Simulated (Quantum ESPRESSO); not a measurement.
**CoPS3: which magnetic order is lowest**

Wanted: the moments of CoPS3 and the energy of each order that was tried.

Main program and level: Quantum ESPRESSO 7.5; PBE with U = 3.5 eV on Co d (ortho-atomic projectors); plane waves with GBRV 1.5 PBE potentials, no spin-orbit coupling.

Experimental background.

“The magnetic properties and structure of the quasi-two-dimensional antiferromagnet CoPS3” (2017, arxiv:1706.07989) reports for CoPS3, monoclinic layered, by single-crystal neutron diffraction (D23) (single crystal, mostly single-domain, 10 K): moment (total ordered moment per Co, refined from D23 data) 3.5 ± 0.1 μB [refined total moment including orbital part; model-dependent, the other refinement of the …].

## Step 1: The starting structure

Symmetry: C2/m, No. 12, monoclinic system. The conventional cell has a = 5.770 Å, b = 9.993 Å, c = 6.860 Å, α = 90.00°, β = 106.34°, γ = 90.00°. Co has 6 S at 2.35 to 2.36 Å nearest. P has 3 S at 2.07 to 2.08 Å and 1 P at 2.16 Å nearest. Nearest to S lie 1 P at 2.07 Å and 2 Co at 2.35 Å. Nearest to S lie 1 P at 2.08 Å and 2 Co at 2.36 Å. Farther neighbours and most contacts between anions are not listed.

The cell comes from Materials Project 2023-11-01, a database of computed structures, and need not be the stable phase.

## Step 2: Run 1, typed as ferro ++

The signs are those of the starting moments on the seeded atoms, the atoms that are given a moment.

The input, pw.in:

```
&CONTROL
  calculation = 'scf'
  prefix = 'pwscf'
  outdir = './tmp'
  pseudo_dir = './pseudo'
  disk_io = 'nowf'
/
&SYSTEM
  ibrav = 0
  celldm(1) = 8
  nat = 10
  ntyp = 3
  ecutwfc = 40
  ecutrho = 280
  nbnd = 56
  occupations = 'smearing'
  smearing = 'fd'
  degauss = 0.00367493
  nspin = 2
  starting_magnetization(1) = 0.1765
  starting_magnetization(2) = 0
  starting_magnetization(3) = 0
/
&ELECTRONS
  conv_thr = 2d-08
  electron_maxstep = 150
  mixing_beta = 0.3
/
ATOMIC_SPECIES
Co     58.9332 co_pbe_v1.2.uspp.F.UPF
P      30.9738 p_pbe_v1.5.uspp.F.UPF
S      32.0600 s_pbe_v1.4.uspp.F.UPF
CELL_PARAMETERS alat
   0.6815325614355   -1.1802364824711    0.0000000000000
   0.6815325614355    1.1802364824711    0.0000000000000
  -0.4557709969944    0.0000000000000    1.5549306698146
ATOMIC_POSITIONS crystal
Co      0.3332840000    0.6667160000    0.5000000000
Co      0.6667160000    0.3332840000    0.5000000000
P       0.0556550000    0.0556550000    0.6643210000
P       0.9443450000    0.9443450000    0.3356790000
S       0.0727000000    0.4273870000    0.7173930000
S       0.5726130000    0.9273000000    0.2826070000
S       0.2811000000    0.2811000000    0.2818470000
S       0.7189000000    0.7189000000    0.7181530000
S       0.4273870000    0.0727000000    0.7173930000
S       0.9273000000    0.5726130000    0.2826070000
K_POINTS automatic
6 6 6 0 0 0
HUBBARD {ortho-atomic}
U Co-3d 3.5000
```

Started as:

```bash
> OMP_NUM_THREADS=1 mpirun -n 4 pw.x -nk 4 -in pw.in > pw.out
```

Log:

```text
Program PWSCF v.7.5 starts

     Message from routine setup:
     using ibrav=0 with symmetry is DISCOURAGED, use correct ibrav instead

     K-points division:     npool     =       4
     Subspace diagonalization in iterative solution of the eigenvalue problem:

     G-vector sticks info
     --------------------
     sticks:   dense  smooth     PW     G-vecs:    dense   smooth      PW
     Sum        2287    1303    409               101267    43675    7557

     Using Slab Decomposition

     bravais-lattice index     =            0
     lattice parameter (alat)  =       8.0000  a.u.
     unit-cell volume          =    1280.7567 (a.u.)^3
     number of atoms/cell      =           10
     number of atomic types    =            3
     number of electrons       =        80.00
     number of Kohn-Sham states=           56
     kinetic-energy cutoff     =      40.0000  Ry
     charge density cutoff     =     280.0000  Ry
     scf convergence threshold =      2.0E-08
     mixing beta               =       0.3000
     number of iterations used =            8  plain     mixing
     Exchange-correlation=  SLA  PW   PBX  PBC
                           (   1   4   3   4   0   0   0)
     Hubbard projectors: ortho-atomic
     Hubbard parameters of DFT+U (Dudarev formulation) in eV:
     U(Co-3d) =  3.5000

     Internal variables: lda_plus_u =T, lda_plus_u_kind = 0

     Internal variables: orbital_resolved =F, hub_pot_fix =F, apply_U = F

     celldm(1)=   8.000000  celldm(2)=   0.000000  celldm(3)=   0.000000
     celldm(4)=   0.000000  celldm(5)=   0.000000  celldm(6)=   0.000000

     crystal axes: (cart. coord. in units of alat)
               a(1) = (   0.681533  -1.180236   0.000000 )
               a(2) = (   0.681533   1.180236   0.000000 )
               a(3) = (  -0.455771   0.000000   1.554931 )

     reciprocal axes: (cart. coord. in units 2 pi/alat)
               b(1) = (  0.733641 -0.423644  0.215040 )
               b(2) = (  0.733641  0.423644  0.215040 )
               b(3) = ( -0.000000  0.000000  0.643115 )

     PseudoPot. # 1 for Co read from file:
     co_pbe_v1.2.uspp.F.UPF
     Pseudo is Ultrasoft + core correction, Zval = 17.0
     Generated by new atomic code, or converted to UPF format
     Using radial grid of  863 points,  6 beta functions with:
                l(1) =   0
                l(2) =   0
                l(3) =   1
                l(4) =   1
                l(5) =   2
                l(6) =   2
     Q(r) pseudized with  8 coefficients,  rinner =    1.200   1.200   1.200
                                                       1.200   1.200

     PseudoPot. # 2 for P  read from file:
     p_pbe_v1.5.uspp.F.UPF
     Pseudo is Ultrasoft + core correction, Zval =  5.0
     Generated by new atomic code, or converted to UPF format
     Using radial grid of  903 points,  6 beta functions with:
                l(1) =   0
                l(2) =   0
                l(3) =   1
                l(4) =   1
                l(5) =   2
                l(6) =   2
     Q(r) pseudized with  8 coefficients,  rinner =    1.300   1.300   1.300
                                                       1.300   1.300

     PseudoPot. # 3 for S  read from file:
     s_pbe_v1.4.uspp.F.UPF
     Pseudo is Ultrasoft + core correction, Zval =  6.0
     Generated by new atomic code, or converted to UPF format
     Using radial grid of  907 points,  6 beta functions with:
                l(1) =   0
                l(2) =   0
                l(3) =   1
                l(4) =   1
                l(5) =   2
                l(6) =   2
     Q(r) pseudized with  8 coefficients,  rinner =    1.300   1.300   1.300
                                                       1.300   1.300

     atomic species   valence    mass     pseudopotential
     Co               17.00    58.93320     Co( 1.00)
     P                 5.00    30.97380     P ( 1.00)
     S                 6.00    32.06000     S ( 1.00)

     Starting magnetic structure
     atomic species   magnetization
     Co              0.176
     P               0.000
     S               0.000

      4 Sym. Ops., with inversion, found

   Cartesian axes

     site n.     atom                  positions (alat units)
         1        Co     tau(   1) = (   0.4536471   0.3935286   0.7774653  )
         2        Co     tau(   2) = (   0.4536471  -0.3935286   0.7774653  )
         3        P      tau(   3) = (  -0.2269169   0.0000000   1.0329731  )
         4        P      tau(   4) = (   1.1342110   0.0000000   0.5219576  )
         5        S      tau(   5) = (   0.0138587   0.4186145   1.1154964  )
         6        S      tau(   6) = (   0.8934355   0.4186145   0.4394343  )
         7        S      tau(   7) = (   0.2546999   0.0000000   0.4382525  )
         8        S      tau(   8) = (   0.6525942   0.0000000   1.1166781  )
         9        S      tau(   9) = (   0.0138587  -0.4186145   1.1154964  )
        10        S      tau(  10) = (   0.8934355  -0.4186145   0.4394343  )

     number of k points=    68  Fermi-Dirac smearing, width (Ry)=  0.0037
                       cart. coord. in units 2pi/alat
        k(    1) = (   0.0000000   0.0000000   0.0000000), wk =   0.0046296
        k(    2) = (   0.0000000   0.0000000   0.1071859), wk =   0.0092593
        k(    3) = (   0.0000000   0.0000000   0.2143718), wk =   0.0092593
        k(    4) = (   0.0000000   0.0000000  -0.3215577), wk =   0.0046296
        k(    5) = (   0.1222734   0.0706073   0.0358400), wk =   0.0185185
        [... 63 further k-points ...]

     Dense  grid:   101267 G-vectors     FFT dimensions: (  60,  60,  72)

     Smooth grid:    43675 G-vectors     FFT dimensions: (  45,  45,  54)

     Check: negative core charge=   -0.000011
     Generating pointlists ...
     new r_m :   0.2290 (alat units)  1.8320 (a.u.) for type    1
     new r_m :   0.2021 (alat units)  1.6167 (a.u.) for type    2
     new r_m :   0.2021 (alat units)  1.6167 (a.u.) for type    3

     Initial potential from superposition of free atoms

     starting charge      77.9994, renormalised to      80.0000

     STARTING HUBBARD OCCUPATIONS:

     =================== HUBBARD OCCUPATIONS ===================
     ------------------------ ATOM    1 ------------------------
     Tr[ns(  1)] (up, down, total) =   5.00000  2.00000  7.00000
     Atomic magnetic moment for atom   1 =   3.00000
     [... lines left out ...]
     ------------------------ ATOM    2 ------------------------
     Tr[ns(  2)] (up, down, total) =   5.00000  2.00000  7.00000
     Atomic magnetic moment for atom   2 =   3.00000
     [... lines left out ...]
     Number of occupied Hubbard levels =   14.0000

     Atomic wfc used for Hubbard projectors are orthogonalized

     Starting wfcs are   58 randomized atomic wfcs

     Self-consistent Calculation

     iteration #  1     ecut=    40.00 Ry     beta= 0.30
     Davidson diagonalization with overlap
     ethr =  1.00E-02,  avg # of iterations =  5.7

     =================== HUBBARD OCCUPATIONS ===================
     ------------------------ ATOM    1 ------------------------
     Tr[ns(  1)] (up, down, total) =   4.77144  1.20484  5.97627
     Atomic magnetic moment for atom   1 =   3.56660
     [... lines left out ...]
     ------------------------ ATOM    2 ------------------------
     Tr[ns(  2)] (up, down, total) =   4.77144  1.20484  5.97627
     Atomic magnetic moment for atom   2 =   3.56660
     [... lines left out ...]
     Number of occupied Hubbard levels =   11.9525

     total energy              =    -770.33303967 Ry
     estimated scf accuracy    <       5.96769113 Ry

     total magnetization       =     7.06 Bohr mag/cell
     absolute magnetization    =     7.71 Bohr mag/cell

     iteration #  2     ecut=    40.00 Ry     beta= 0.30
     Davidson diagonalization with overlap
     ethr =  7.46E-03,  avg # of iterations =  2.1

     total energy              =    -771.24699387 Ry
     estimated scf accuracy    <      16.04415827 Ry

     total magnetization       =     1.22 Bohr mag/cell
     absolute magnetization    =     1.48 Bohr mag/cell

     iteration #  3     ecut=    40.00 Ry     beta= 0.30
     Davidson diagonalization with overlap
     ethr =  7.46E-03,  avg # of iterations =  1.5

     total energy              =    -772.35459980 Ry
     estimated scf accuracy    <       0.26801699 Ry

     total magnetization       =     5.94 Bohr mag/cell
     absolute magnetization    =     6.06 Bohr mag/cell

     [... further iterations left out ...]

     iteration # 13     ecut=    40.00 Ry     beta= 0.30
     Davidson diagonalization with overlap
     ethr =  2.41E-09,  avg # of iterations =  3.0

     total energy              =    -772.49267504 Ry
     estimated scf accuracy    <       0.00000016 Ry

     total magnetization       =     6.00 Bohr mag/cell
     absolute magnetization    =     6.12 Bohr mag/cell

     iteration # 14     ecut=    40.00 Ry     beta= 0.30
     Davidson diagonalization with overlap
     ethr =  1.95E-10,  avg # of iterations =  4.7

     total energy              =    -772.49267521 Ry
     estimated scf accuracy    <       0.00000004 Ry

     total magnetization       =     6.00 Bohr mag/cell
     absolute magnetization    =     6.12 Bohr mag/cell

     iteration # 15     ecut=    40.00 Ry     beta= 0.30
     Davidson diagonalization with overlap
     ethr =  5.58E-11,  avg # of iterations =  2.2

     total energy              =    -772.49267526 Ry
     estimated scf accuracy    <       0.00000002 Ry

     total magnetization       =     6.00 Bohr mag/cell
     absolute magnetization    =     6.12 Bohr mag/cell

     iteration # 16     ecut=    40.00 Ry     beta= 0.30
     Davidson diagonalization with overlap
     ethr =  2.95E-11,  avg # of iterations =  2.4

     Magnetic moment per site  (integrated on atomic sphere of radius R)
     atom   1 (R=0.229)  charge= 15.1567  magn=  2.3752
     atom   2 (R=0.229)  charge= 15.1567  magn=  2.3752
     atom   3 (R=0.202)  charge=  2.1281  magn=  0.0264
     atom   4 (R=0.202)  charge=  2.1281  magn=  0.0264
     atom   5 (R=0.202)  charge=  3.1503  magn=  0.0879
     atom   6 (R=0.202)  charge=  3.1503  magn=  0.0879
     atom   7 (R=0.202)  charge=  3.1491  magn=  0.0878
     atom   8 (R=0.202)  charge=  3.1491  magn=  0.0878
     atom   9 (R=0.202)  charge=  3.1503  magn=  0.0879
     atom  10 (R=0.202)  charge=  3.1503  magn=  0.0879

     End of self-consistent calculation

     =================== HUBBARD OCCUPATIONS ===================
     ------------------------ ATOM    1 ------------------------
     Tr[ns(  1)] (up, down, total) =   4.92584  2.53425  7.46009
     Atomic magnetic moment for atom   1 =   2.39160
     [... lines left out ...]
     ------------------------ ATOM    2 ------------------------
     Tr[ns(  2)] (up, down, total) =   4.92584  2.53425  7.46009
     Atomic magnetic moment for atom   2 =   2.39160
     [... lines left out ...]
     Number of occupied Hubbard levels =   14.9202

     Number of k-points >= 100: set verbosity='high' to print the bands.

     the Fermi energy is     7.7002 ev

!    total energy              =    -772.49267531 Ry
     estimated scf accuracy    <       0.00000002 Ry
     smearing contrib. (-TS)   =      -0.00000264 Ry
     internal energy E=F+TS    =    -772.49267267 Ry

     The total energy is F=E-TS. E is the sum of the following terms:
     one-electron contribution =    -714.14864645 Ry
     hartree contribution      =     388.22691427 Ry
     xc contribution           =    -128.41764929 Ry
     ewald contribution        =    -318.31231503 Ry
     Hubbard energy            =       0.15902383 Ry

     total magnetization       =     6.00 Bohr mag/cell
     absolute magnetization    =     6.12 Bohr mag/cell

     convergence has been achieved in  16 iterations

=------------------------------------------------------------------------------=
   JOB DONE.
=------------------------------------------------------------------------------=
```

It took 6.1 min on 4 MPI ranks of Arm Neoverse V2, shared host; peak memory 1.6 GiB; 24 min of CPU time.

Spin moment in the atom's sphere by atom:

| atom | spin moment in the atom's sphere (μB) |
| --- | --- |
| Co1 | 2.38 |
| Co2 | 2.38 |
| P3 | 0.03 |
| P4 | 0.03 |
| S5 | 0.09 |
| S6 | 0.09 |
| S7 | 0.09 |
| S8 | 0.09 |
| S9 | 0.09 |
| S10 | 0.09 |

Read from the output:

* smearing term TS: 3.59e-5 eV
* magnetization: 6 μB
* absolute magnetization: 6.117 μB
* final state: ferromagnetic

Spin density in the ac plane of the conventional cell at fractional y = 0.000, with atoms of P and S within 0.2 Å of it.

Ten even steps from '_' (-0.005 e/Å³) to '@' (0.054 e/Å³), each cell a mean:
```
..............________..........
................____......::::..
::::::::................----::::
--++==--::............::==++--::
==++++--::::......::::==--::....
....::::::........==++**++--____
......::....____..==##@@@@==..__
..........________::++##**--....
::......____________..::::......
::........________________......
......::==--..__________......::
....::**@@%%==..______..........
____::**##****--........::::....
..__..--**====::......::::------
::::--==--..::........::--==**++
::::====--..............::--==--
..::::::..................::::::
............______..............
..........____________..........
```
Columns run along a (5.8 Å), rows up along c (6.9 Å), edges of the conventional cell, whose origin can differ from the input's. Atoms in or near the plane, at fractional coordinates: P at (0.06, 0.66), P at (0.94, 0.34), S at (0.28, 0.28), S at (0.72, 0.72).

Valence density in the ac plane of the conventional cell at fractional y = 0.000, with atoms of P and S within 0.2 Å of it. It is the smooth field of the valence electrons, not physical close to the nuclei.

Values in e/Å³, 19 rows by 16 columns, each cell a mean:
```
0.0 0.0 0.0 0.0 0.0 0.0 0.0 0.0 0.0 0.0 0.0 0.0 0.1 0.1 0.1 0.0
0.1 0.0 0.0 0.0 0.0 0.0 0.0 0.0 0.0 0.0 0.1 0.2 0.2 0.2 0.1 0.1
0.1 0.1 0.1 0.1 0.1 0.0 0.0 0.0 0.0 0.1 0.3 0.6 0.7 0.5 0.3 0.2
0.3 0.4 0.4 0.3 0.2 0.1 0.0 0.0 0.1 0.3 0.8 1.1 1.1 0.9 0.6 0.4
0.6 0.4 0.5 0.5 0.2 0.1 0.1 0.1 0.2 0.6 0.9 0.8 0.8 1.0 0.8 0.7
0.5 0.7 0.4 0.5 0.2 0.1 0.1 0.1 0.3 0.8 0.8 0.9 0.8 1.1 1.0 0.8
0.7 0.9 0.4 0.4 0.2 0.1 0.1 0.1 0.3 0.8 1.0 0.9 1.0 0.9 0.8 0.6
0.6 0.6 0.5 0.3 0.1 0.1 0.1 0.1 0.3 0.6 0.8 0.8 0.6 0.5 0.6 0.7
0.9 0.7 0.4 0.2 0.1 0.1 0.1 0.1 0.2 0.3 0.3 0.3 0.2 0.3 0.4 0.8
0.9 0.6 0.3 0.2 0.2 0.2 0.2 0.2 0.2 0.1 0.1 0.1 0.1 0.2 0.5 0.8
0.8 0.6 0.4 0.3 0.4 0.5 0.5 0.3 0.2 0.1 0.1 0.1 0.1 0.3 0.6 0.8
0.5 0.7 0.6 0.7 0.9 1.0 0.9 0.4 0.2 0.1 0.1 0.1 0.2 0.5 0.5 0.6
0.5 0.9 1.0 1.0 0.8 0.8 1.0 0.5 0.2 0.1 0.1 0.1 0.3 0.5 0.5 1.3
0.7 0.9 1.1 0.9 1.0 0.8 0.9 0.4 0.1 0.1 0.1 0.2 0.4 0.6 0.4 0.4
0.5 0.6 0.9 1.0 0.8 1.0 0.7 0.2 0.1 0.0 0.1 0.1 0.3 0.5 0.5 0.5
0.2 0.3 0.6 0.9 1.0 0.7 0.3 0.1 0.0 0.0 0.0 0.1 0.2 0.2 0.2 0.2
0.1 0.2 0.3 0.4 0.4 0.2 0.1 0.0 0.0 0.0 0.0 0.0 0.1 0.1 0.1 0.1
0.0 0.1 0.1 0.1 0.1 0.1 0.0 0.0 0.0 0.0 0.0 0.0 0.0 0.0 0.0 0.0
0.0 0.0 0.0 0.0 0.0 0.0 0.0 0.0 0.0 0.0 0.0 0.0 0.0 0.0 0.0 0.0
```
Columns run along a (5.8 Å), rows up along c (6.9 Å), edges of the conventional cell, whose origin can differ from the input's. Atoms in or near the plane, at fractional coordinates: P at (0.06, 0.66), P at (0.94, 0.34), S at (0.28, 0.28), S at (0.72, 0.72).

[end of part 1 of 2]

[Logs and program files are shortened in this print: banners, set-up blocks, solver, clock and traceback lines can be left out without a mark of their own.]

[Logs are printed without paths, hosts, clocks, repeated set-up lines and the standing remarks that a program may print on its own settings, such as how far it seeks lower states.]

[Hosts, paths, dates, database ids (printed as entryN), source tags and the programs' standing remarks are cut or masked in the printed files.]

[Where a cell is said to come from a database of computed structures, the database is the Materials Project.]
